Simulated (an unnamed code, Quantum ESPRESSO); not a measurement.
# NaCl (Fm-3m): what a setting does to the phonons, part 2 of 6

Which settings are enough for the phonons of NaCl (Fm-3m)?

Quantum ESPRESSO 7.5; DFT PBEsol, scalar-relativistic, plane waves, GBRV ultrasoft pseudopotentials.

So far. Step 2 (A probe with smearing): A gap of 5.0 eV opens on this mesh, so the crystal is taken as an insulator; the start stands at -0.16 GPa. Step 4 (Self-consistent run for the response): The cell stands at -0.025 GPa, close enough for phonons.

The database entry behind the starting cell differs from later determinations by our own check (an axis about 0.4 % short against later determinations), so it need not match the best structure at ambient conditions.

## Step 5: Linear response at Γ

At q = 0 one unit cell holds all displacements; symmetry groups them into irreducible representations that are solved one by one. The response to a field gives ε∞ and the Born charges, which polar modes need.

File ph.in:

```
phonons
&inputph
   prefix = 'x'
   outdir = './tmp'
   fildyn = 'g.dyn'
   tr2_ph = 1.0d-18
   epsil = .true.
/
0.000000000000 0.000000000000 0.000000000000
```

Launch:

```sh
$ OMP_NUM_THREADS=1 mpirun -n 2 ph.x -nk 2 -in ph.in > ph.out
```

Output:

```text
[banners, grids, parts of the stress and lines that vanish by symmetry left out]
[banner, memory and clock lines left out]
Program PHONON v.7.5

     ./tmp/x.save/

     IMPORTANT: XC functional enforced from input :
     Exchange-correlation= PBESOL
                           (   1   4  10   8   0   0   0)
     Any further DFT definition will be discarded
     Please, verify this is what you really want

     G-vector sticks info

     negative rho (up, down):  1.475E-02 0.000E+00
     Reading collected, re-writing distributed wavefunctions in ./tmp/

     Number and degeneracy of irreps per q-point
       N         xq(1)         xq(2)         xq(3)   N irreps
       1   0.000000000   0.000000000   0.000000000       2
        3   3

     Calculation of q =    0.0000000   0.0000000   0.0000000

     phonons

     bravais-lattice index     =            0
     lattice parameter (alat)  =       7.4963  a.u.
     unit-cell volume          =     297.8702 (a.u.)^3
     number of atoms/cell      =            2
     number of atomic types    =            2
     kinetic-energy cut-off    =      45.0000  Ry
     charge density cut-off    =     270.0000  Ry
     convergence threshold     =      1.0E-18
     beta                      =       0.7000
     number of iterations used =            4
     Exchange-correlation= PBESOL
                           (   1   4  10   8   0   0   0)

     celldm(1)=    7.49631  celldm(2)=    0.00000  celldm(3)=    0.00000
     celldm(4)=    0.00000  celldm(5)=    0.00000  celldm(6)=    0.00000

     crystal axes: (cart. coord. in units of alat)
               a(1) = ( -0.7071  0.0000  0.7071 )
               a(2) = (  0.0000  0.7071  0.7071 )
               a(3) = ( -0.7071  0.7071  0.0000 )

     reciprocal axes: (cart. coord. in units 2 pi/alat)
               b(1) = ( -0.7071 -0.7071  0.7071 )
               b(2) = (  0.7071  0.7071  0.7071 )
               b(3) = ( -0.7071  0.7071 -0.7071 )

     Atoms inside the unit cell:

     Cartesian axes

     site n.  atom      mass           positions (alat units)
        1  Na     22.9898   tau(    1) = (    0.00000    0.00000    0.00000  )
        2  Cl     35.4500   tau(    2) = (   -0.70711    0.70711    0.70711  )

     Computing dynamical matrix for
                    q = (   0.0000000   0.0000000   0.0000000 )

     49 Sym.Ops. (with q -> -q+G )

     G cutoff =  384.3251  (  22227 G-vectors)     FFT grid: ( 40, 40, 40)
     G cutoff =  256.2167  (  12051 G-vectors)  smooth grid: ( 36, 36, 36)
     number of k points=    29
                       cart. coord. in units 2pi/alat
        k(    1) = (   0.0000000   0.0000000   0.0000000), wk =   0.0039062
        k(    2) = (  -0.0883883   0.0883883  -0.0883883), wk =   0.0312500
        k(    3) = (  -0.1767767   0.1767767  -0.1767767), wk =   0.0312500
        [... further k-points left out ...]

     PseudoPot. # 1 for Na read from file:
     ./pseudo/Na.upf
     Pseudo is Ultrasoft, Zval =  9.0
     Using radial grid of  819 points,  5 beta functions with:
                l(1) =   0
                l(2) =   0
                l(3) =   1
                l(4) =   1
                l(5) =   2
     Q(r) pseudized with  8 coefficients,  rinner =    1.250   1.250   1.250
                                                       1.250   1.250

     PseudoPot. # 2 for Cl read from file:
     ./pseudo/Cl.upf
     Pseudo is Ultrasoft + core correction, Zval =  7.0
     Using radial grid of  909 points,  6 beta functions with:
                l(1) =   0
                l(2) =   0
                l(3) =   1
                l(4) =   1
                l(5) =   2
                l(6) =   2
     Q(r) pseudized with  8 coefficients,  rinner =    1.300   1.300   1.300
                                                       1.300   1.300

     Mode symmetry, O_h (m-3m)  point group:

     Electric field:
     Dielectric constant
     Born effective charges as d Force / d E

     Atomic displacements:
     There are    2 irreducible representations

     Representation     1      3 modes -  To be done

     Representation     2      3 modes -  To be done

     Alpha used in Ewald sum =   2.7000

     negative rho (up, down):  1.475E-02 0.000E+00

     Electric Fields Calculation

      iter #   1   av.it.:   6.0
      thresh= 1.000E-02 alpha_mix =  0.700 |ddv_scf|^2 =  1.506E-07

      iter #   2   av.it.:  12.5
      thresh= 3.880E-05 alpha_mix =  0.700 |ddv_scf|^2 =  1.972E-08

      iter #   3   av.it.:  11.3
      thresh= 1.404E-05 alpha_mix =  0.700 |ddv_scf|^2 =  8.446E-10

      iter #   4   av.it.:  11.9
      thresh= 2.906E-06 alpha_mix =  0.700 |ddv_scf|^2 =  1.605E-12

      iter #   5   av.it.:  12.9
      thresh= 1.267E-07 alpha_mix =  0.700 |ddv_scf|^2 =  3.967E-15

      iter #   6   av.it.:  12.3
      thresh= 6.298E-09 alpha_mix =  0.700 |ddv_scf|^2 =  2.098E-16

      iter #   7   av.it.:  12.7
      thresh= 1.448E-09 alpha_mix =  0.700 |ddv_scf|^2 =  3.744E-19

     End of electric fields calculation

          Dielectric constant in cartesian axis

          (       2.569281168       0.000000000      -0.000000000 )
          (      -0.000000000       2.569281168      -0.000000000 )
          (      -0.000000000      -0.000000000       2.569281168 )

          Effective charges (d Force / dE) in cartesian axis without acoustic sum rule applied (asr)

           atom    1  Na    Mean Z*:        1.09496
      Ex  (        1.09496       -0.00000        0.00000 )
      Ey  (       -0.00000        1.09496       -0.00000 )
      Ez  (        0.00000       -0.00000        1.09496 )
           atom    2  Cl    Mean Z*:       -1.09489
      Ex  (       -1.09489        0.00000       -0.00000 )
      Ey  (        0.00000       -1.09489        0.00000 )
      Ez  (       -0.00000        0.00000       -1.09489 )

          Effective charges Sum: Mean:        0.00007
              0.00007       -0.00000       -0.00000
             -0.00000        0.00007        0.00000
             -0.00000        0.00000        0.00007

          Effective charges (d Force / dE) in cartesian axis with asr applied:
           atom    1  Na    Mean Z*:        1.09493
      E*x (        1.09493       -0.00000        0.00000 )
      E*y (       -0.00000        1.09493       -0.00000 )
      E*z (        0.00000       -0.00000        1.09493 )
           atom    2  Cl    Mean Z*:       -1.09493
      E*x (       -1.09493        0.00000       -0.00000 )
      E*y (        0.00000       -1.09493        0.00000 )
      E*z (       -0.00000        0.00000       -1.09493 )

     Representation #   1 modes #   1   2   3

     Self-consistent Calculation

      iter #   1   av.it.:   6.3
      thresh= 1.000E-02 alpha_mix =  0.700 |ddv_scf|^2 =  3.122E-07

      iter #   2   av.it.:  13.4
      thresh= 5.588E-05 alpha_mix =  0.700 |ddv_scf|^2 =  3.345E-08

      iter #   3   av.it.:  12.2
      thresh= 1.829E-05 alpha_mix =  0.700 |ddv_scf|^2 =  3.398E-10

      iter #   4   av.it.:  13.7
      thresh= 1.843E-06 alpha_mix =  0.700 |ddv_scf|^2 =  2.145E-12

      iter #   5   av.it.:  13.4
      thresh= 1.465E-07 alpha_mix =  0.700 |ddv_scf|^2 =  9.502E-15

      iter #   6   av.it.:  13.1
      thresh= 9.748E-09 alpha_mix =  0.700 |ddv_scf|^2 =  1.404E-16

      iter #   7   av.it.:  12.7
      thresh= 1.185E-09 alpha_mix =  0.700 |ddv_scf|^2 =  3.836E-18

      iter #   8   av.it.:  13.4
      thresh= 1.959E-10 alpha_mix =  0.700 |ddv_scf|^2 =  1.323E-20

     End of self-consistent calculation

     Convergence has been achieved

     Representation #   2 modes #   4   5   6

     Self-consistent Calculation

      iter #   1   av.it.:   6.6
      thresh= 1.000E-02 alpha_mix =  0.700 |ddv_scf|^2 =  1.334E-06

      iter #   2   av.it.:  12.5
      thresh= 1.155E-04 alpha_mix =  0.700 |ddv_scf|^2 =  2.558E-08

      iter #   3   av.it.:  13.8
      thresh= 1.599E-05 alpha_mix =  0.700 |ddv_scf|^2 =  2.184E-09

      iter #   4   av.it.:  12.6
      thresh= 4.674E-06 alpha_mix =  0.700 |ddv_scf|^2 =  5.264E-11

      iter #   5   av.it.:  13.5
      thresh= 7.255E-07 alpha_mix =  0.700 |ddv_scf|^2 =  3.510E-13

      iter #   6   av.it.:  13.9
      thresh= 5.925E-08 alpha_mix =  0.700 |ddv_scf|^2 =  3.472E-16

      iter #   7   av.it.:  13.6
      thresh= 1.863E-09 alpha_mix =  0.700 |ddv_scf|^2 =  2.711E-17

      iter #   8   av.it.:  13.2
      thresh= 5.206E-10 alpha_mix =  0.700 |ddv_scf|^2 =  1.391E-19

     End of self-consistent calculation

     Convergence has been achieved

     Number of q in the star =    1
     List of q in the star:
          1   0.000000000   0.000000000   0.000000000

          Dielectric constant in cartesian axis

          (       2.569281168       0.000000000      -0.000000000 )
          (      -0.000000000       2.569281168      -0.000000000 )
          (      -0.000000000      -0.000000000       2.569281168 )

          Effective charges (d Force / dE) in cartesian axis without acoustic sum rule applied (asr)

           atom    1  Na    Mean Z*:        1.09496
      Ex  (        1.09496       -0.00000        0.00000 )
      Ey  (       -0.00000        1.09496       -0.00000 )
      Ez  (        0.00000       -0.00000        1.09496 )
           atom    2  Cl    Mean Z*:       -1.09489
      Ex  (       -1.09489        0.00000       -0.00000 )
      Ey  (        0.00000       -1.09489        0.00000 )
      Ez  (       -0.00000        0.00000       -1.09489 )

          Effective charges Sum: Mean:        0.00007
              0.00007       -0.00000       -0.00000
             -0.00000        0.00007        0.00000
             -0.00000        0.00000        0.00007

          Effective charges (d Force / dE) in cartesian axis with asr applied:
           atom    1  Na    Mean Z*:        1.09493
      E*x (        1.09493       -0.00000        0.00000 )
      E*y (       -0.00000        1.09493       -0.00000 )
      E*z (        0.00000       -0.00000        1.09493 )
           atom    2  Cl    Mean Z*:       -1.09493
      E*x (       -1.09493        0.00000       -0.00000 )
      E*y (        0.00000       -1.09493        0.00000 )
      E*z (       -0.00000        0.00000       -1.09493 )

     Diagonalizing the dynamical matrix

     q = (    0.000000000   0.000000000   0.000000000 )

 **************************************************************************
     freq (    1) =      -0.582226 [THz] =     -19.420969 [cm-1]
     freq (    2) =      -0.582226 [THz] =     -19.420969 [cm-1]
     freq (    3) =      -0.582226 [THz] =     -19.420969 [cm-1]
     freq (    4) =       4.962901 [THz] =     165.544546 [cm-1]
     freq (    5) =       4.962901 [THz] =     165.544546 [cm-1]
     freq (    6) =       4.962901 [THz] =     165.544546 [cm-1]
 **************************************************************************

     Mode symmetry, O_h (m-3m)  point group:

     freq (   1-   3) =        -19.4  [cm-1]   --> T_1u G_15  G_4- I
     freq (   4-   6) =        165.5  [cm-1]   --> T_1u G_15  G_4- I
```

Read from the output:

```yaml
miss_of_the_charge_sum_rule: 7.00e-5 e
largest_acoustic_frequency_at_the_zone_centre_before_the_sum_rule: -19.42 cm⁻¹
highest_optical_zone_centre_mode_no_lo_to_term: 165.5 cm⁻¹
lowest_optical_zone_centre_mode: 165.5 cm⁻¹
mean_high_frequency_dielectric_constant: 2.569
largest_born_charge_in_size_third_of_the_trace: 1.095 e
```

Born charge (rows field, columns displacement), before the sum rule (e), principal values of the symmetric part by kind of site:

| atom | atoms with these values | low | middle | high | mean |
| --- | --- | --- | --- | --- | --- |
| Na1 | 1 | 1.09 | 1.09 | 1.09 | 1.09 |
| Cl2 | 1 | -1.09 | -1.09 | -1.09 | -1.09 |

In full for Cl2:

```
-1.09  0.00  0.00
 0.00 -1.09  0.00
 0.00  0.00 -1.09
```

High-frequency dielectric tensor:

```
2.57 0.00 0.00
0.00 2.57 0.00
0.00 0.00 2.57
```

The acoustic modes at Γ come out as far as 19.4 cm⁻¹ from zero, where they should vanish, a sizeable error of basis and grid or of the response kernel of this functional; the Born charges miss their sum rule by 7.0e-5 e, which is good.

## Step 6: Zone-centre analysis

A rigid shift of the crystal must cost nothing, but grids and finite bases break this; the acoustic sum rule is imposed before the matrix is diagonalised again. With Born charges the intensities follow, and the static dielectric tensor.

File dynmat.in:

```
&input
   fildyn = 'g.dyn'
   asr = 'simple'
   fileig = 'dynmat.eig'
   lperm = .true.
/
```

Launch:

```sh
$ dynmat.x -in dynmat.in > dynmat.out
```

Output:

```text
[banner, memory and clock lines left out]
Program DYNMAT v.7.5

     Reading Dynamical Matrix from file g.dyn
     ...Force constants read
     ...epsilon and Z* read
     A direction for q was not specified:TO-LO splitting will be absent

     Polarizability (A^3 units)
     multiply by 0.656558 for Clausius-Mossotti correction
         5.512155   -0.000000   -0.000000
         0.000000    5.512155   -0.000000
        -0.000000   -0.000000    5.512155

     IR activities are in (D/A)^2/amu units

# mode   [cm-1]    [THz]      IR
    1      0.00    0.0000    0.0000
    2      0.00    0.0000    0.0000
    3      0.00    0.0000    0.0000
    4    166.82    5.0011    1.9833
    5    166.82    5.0011    1.9833
    6    166.82    5.0011    1.9833

Electronic dielectric permittivity tensor (relative, adimensional)
         2.569281   -0.000000   -0.000000
         0.000000    2.569281   -0.000000
        -0.000000   -0.000000    2.569281

 ... with zone-center polar mode contributions
         6.012992   -0.000000   -0.000000
        -0.000000    6.012992    0.000000
        -0.000000    0.000000    6.012992
```

Read from the output:

* highest optical zone-centre mode (no LO-TO term): 166.8 cm⁻¹
* lowest optical zone-centre mode: 166.8 cm⁻¹
* mean static dielectric constant: 6.013

Unit eigenvectors of the mass-weighted matrix after the sum rule; no LO-TO term. Modes at Γ, with each element's share of the kinetic energy:

| mode | frequency (cm⁻¹) | symmetry | Na % | Cl % |
| --- | --- | --- | --- | --- |
| 1 | 0.0 | acoustic | 39 | 61 |
| 2 | 0.0 | acoustic | 39 | 61 |
| 3 | 0.0 | acoustic | 39 | 61 |
| 4 | 166.8 | T1u | 61 | 39 |
| 5 | 166.8 | T1u | 61 | 39 |
| 6 | 166.8 | T1u | 61 | 39 |

Displacements in mode 6 (166.8 cm⁻¹), the largest set to 1:
```
Na1  1.00  0.00  0.00
Cl2 -0.65  0.00  0.00
```

Degenerate modes summed, no LO-TO term. Infrared lines, with heights relative to the strongest:

| position (cm⁻¹) | lines merged | label | IR intensity, relative |
| --- | --- | --- | --- |
| 167 | 3 | T1u | 100 |

Static dielectric tensor (ions relaxed, fixed cell):

```
6.01 0.00 0.00
0.00 6.01 0.00
0.00 0.00 6.01
```

The rule also moves an optical mode by 1.3 cm⁻¹.

## Step 7: Modes along a direction of q (1 0 0)

A longitudinal polar mode sets up a macroscopic field that stiffens it; the term hangs on the direction from which q goes to zero.

File dynmat.in:

```
&input
   fildyn = 'g.dyn'
   asr = 'simple'
   fileig = 'dynmat.eig'
   q(1) = 1.0
   q(2) = 0.0
   q(3) = 0.0
/
```

Launch:

```sh
$ dynmat.x -in dynmat.in > dynmat.out
```

Output:

```text
[banner, memory and clock lines left out]
Program DYNMAT v.7.5

     Reading Dynamical Matrix from file g.dyn
     ...Force constants read
     ...epsilon and Z* read

     Polarizability (A^3 units)
     multiply by 0.656558 for Clausius-Mossotti correction
         5.512155   -0.000000   -0.000000
         0.000000    5.512155   -0.000000
        -0.000000   -0.000000    5.512155

     IR activities are in (D/A)^2/amu units

# mode   [cm-1]    [THz]      IR
    1     -0.00   -0.0000    0.0000
    2      0.00    0.0000    0.0000
    3      0.00    0.0000    0.0000
    4    166.82    5.0011    1.9833
    5    166.82    5.0011    1.9833
    6    255.20    7.6508    1.9833
```

Numbers from this step:

| Item | Value |
| --- | --- |
| highest mode moved by the LO-TO term | 255.2 cm⁻¹ |

Zone-centre frequencies as printed; negative means imaginary. Modes:

| mode | frequency (cm⁻¹) |
| --- | --- |
| 1 | 0 |
| 2 | 0 |
| 3 | 0 |
| 4 | 166.8 |
| 5 | 166.8 |
| 6 | 255.2 |

The field moves one mode, from 167 to 255 cm⁻¹; the others stay.

## Step 8: Self-consistent run for the response, k mesh 2×2×2

The response is a sum over the zone, so the k mesh is scanned at a fixed cell.

File scf.in:

```
&control
   calculation = 'scf'
   prefix = 'x'
   outdir = './tmp'
   pseudo_dir = './pseudo'
   tprnfor = .true.
   tstress = .true.
/
&system
   ibrav = 0
   nat = 2
   ntyp = 2
   ecutwfc = 45.0
   ecutrho = 270.0
   occupations = 'fixed'
   nbnd = 10
/
&electrons
   conv_thr = 1.0d-12
   mixing_beta = 0.7
   electron_maxstep = 100
/
ATOMIC_SPECIES
 Na     22.9898  Na.upf
 Cl     35.4500  Cl.upf
CELL_PARAMETERS angstrom
    -2.805004129    0.000000000    2.805004129
     0.000000000    2.805004129    2.805004129
    -2.805004129    2.805004129    0.000000000
ATOMIC_POSITIONS crystal
 Na     0.000000000   0.000000000   0.000000000
 Cl     0.500000000   0.500000000   0.500000000
K_POINTS automatic
 2 2 2 0 0 0
```

Launch:

```sh
$ OMP_NUM_THREADS=1 mpirun -n 2 pw.x -nk 2 -in scf.in > scf.out
```

Output:

```text
[banners, grids, parts of the stress and lines that vanish by symmetry left out]
[banner, memory and clock lines left out]
Program PWSCF v.7.5

[...]
kinetic-energy cutoff     =      45.0000  Ry
     charge density cutoff     =     270.0000  Ry
     scf convergence threshold =      1.0E-12
[...]
Exchange-correlation= SLA  PW   PSX  PSC
                           (   1   4  10   8   0   0   0)
[...]
48 Sym. Ops., with inversion, found
[...]
number of k points=     3
[...]
End of self-consistent calculation
[...]
highest occupied, lowest unoccupied level (ev):     1.2418    6.1510
!    total energy              =    -128.61198208 Ry
[...]
convergence has been achieved in  12 iterations
[...]
atom    1 type  1   force =     0.00000000    0.00000000   -0.00000000
     atom    2 type  2   force =     0.00000000   -0.00000000    0.00000000
     Total force =     0.000000     Total SCF correction =     0.000000
[...]
total   stress  (Ry/bohr**3)                   (kbar)     P=       21.82
[...]
XML data file, charge density, pseudopotentials, collected wavefunctions
```

(Continued in part 3 of 6.)

[Host names and launcher messages were left out of these logs when they were recorded.]

[Logs are printed without paths, hosts, clocks, repeated set-up lines and the standing remarks that a program may print on its own settings, such as how far it seeks lower states.]

[Hosts, paths, dates, database ids (printed as entryN), source tags and the programs' standing remarks are cut or masked in the printed files.]
